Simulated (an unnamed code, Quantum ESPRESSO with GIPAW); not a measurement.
# Working through the 1H shielding tensor of LiBH4

A GIPAW calculation (PBEsol, plane-wave PAW, Quantum ESPRESSO with GIPAW in a patched development version; no macroscopic shape term) gives this shielding tensor, in ppm and Cartesian axes, for one H site of LiBH4 (atom 7; bound to B; site symmetry 1):

```
     24.634        0.789        0.872
      1.416       24.010        0.944
      1.131        1.242       23.833
```

The cell is the Ama2 form of a database entry, hydrogen atoms relaxed, static and at 0 K.

Reference lines, from the same functional and files: 1H: δ = (29.62 − σ) / 1.196, zero at TMS, fitted to 10 measured values, from Ca(BH4)2, Ca(OH)2, CsH2PO4, LiH, MgH2, NaH, NaOH and NH4H2PO4, with a scatter of 0.63 ppm r.m.s. (this compound left out), with σ taken with the shape term of a sphere (6.4 ppm here). Kinds of site that fitted badly were split off after the misses were seen, so the scatter is that of the points kept.

**Task.** Find the isotropic shielding, the principal values, span and skew, and the reduced anisotropy and asymmetry, and turn them into shifts.

1. The isotropic value is a third of the trace: (24.634 + 24.010 + 23.833) / 3 = 24.16 ppm.

2. Line positions depend to first order on the symmetric part alone, (σ + σᵀ)/2. The antisymmetric part, at most 0.31 ppm here, drops out. Less the isotropic value, the symmetric part is

```
      0.475        1.102        1.002
      1.102       -0.149        1.093
      1.002        1.093       -0.326
```

3. For this traceless matrix D, let p = tr(D²)/6 = 1.197 and q = det(D)/2 = 1.207. With φ = arccos(q / p^(3/2)) / 3 = 7.58°, the eigenvalues are 2√p cos(φ + 120°·m): 2.17, -0.83 and -1.33. So σ11 = 22.82, σ22 = 23.32 and σ33 = 26.33 ppm.

4. Span Ω = σ33 − σ11 = 3.50 ppm. Skew κ = 3(σ_iso − σ22)/Ω = 0.71.

5. In the Haeberlen order, zz is the value farthest from σ_iso (26.33), yy the nearest (23.32). The reduced anisotropy is σ_zz − σ_iso = 2.17 ppm and η = (σ_yy − σ_xx)/(σ_zz − σ_iso) = 0.23.

6. On the shift scale δ = (29.62 − σ − 6.39) / 1.196: δ_iso = -0.78 ppm, δ11 = 0.34, δ22 = -0.08, δ33 = -2.59 ppm. From the shielding alone, a static powder pattern of a rigid site has its edges at δ11 and δ33 and its peak at δ22; dipolar couplings among these abundant spins would blur it. The line's scatter, 0.63 ppm, is the least error to expect on δ_iso. The slope was fitted to isotropic values, so its use on principal values is an assumption. The sphere's term is a rough estimate taken as isotropic; its anisotropy can move the principal values by a few ppm, most in hexagonal and trigonal cells, where this build's susceptibility is unreliable.

Measured cost of this study's runs, whether or not they are used above (PBEsol, LiBH4, 12 atoms, k-mesh 3×5×5, cutoff 55 Ry), all on 4 MPI ranks of Arm Neoverse V1, shared host:

| program | run | wall time |
| --- | --- | --- |
| Quantum ESPRESSO's pw.x | SCF | 8.5 s |
| Quantum ESPRESSO's gipaw.x | NMR shieldings | 1.7 min |

Each time is that of one step. Some steps read the files of earlier runs, which need not all be listed here.

[Banner, clock, file and message-heading lines were taken out of the pw.x and gipaw.x logs.]

[Logs are printed without paths, hosts, clocks, repeated set-up lines and the standing remarks that a program may print on its own settings, such as how far it seeks lower states.]

[Hosts, paths, dates, database ids (printed as entryN), source tags and the programs' standing remarks are cut or masked in the printed files.]

[This study's Quantum ESPRESSO runs used a patched development version (8.0dev).]
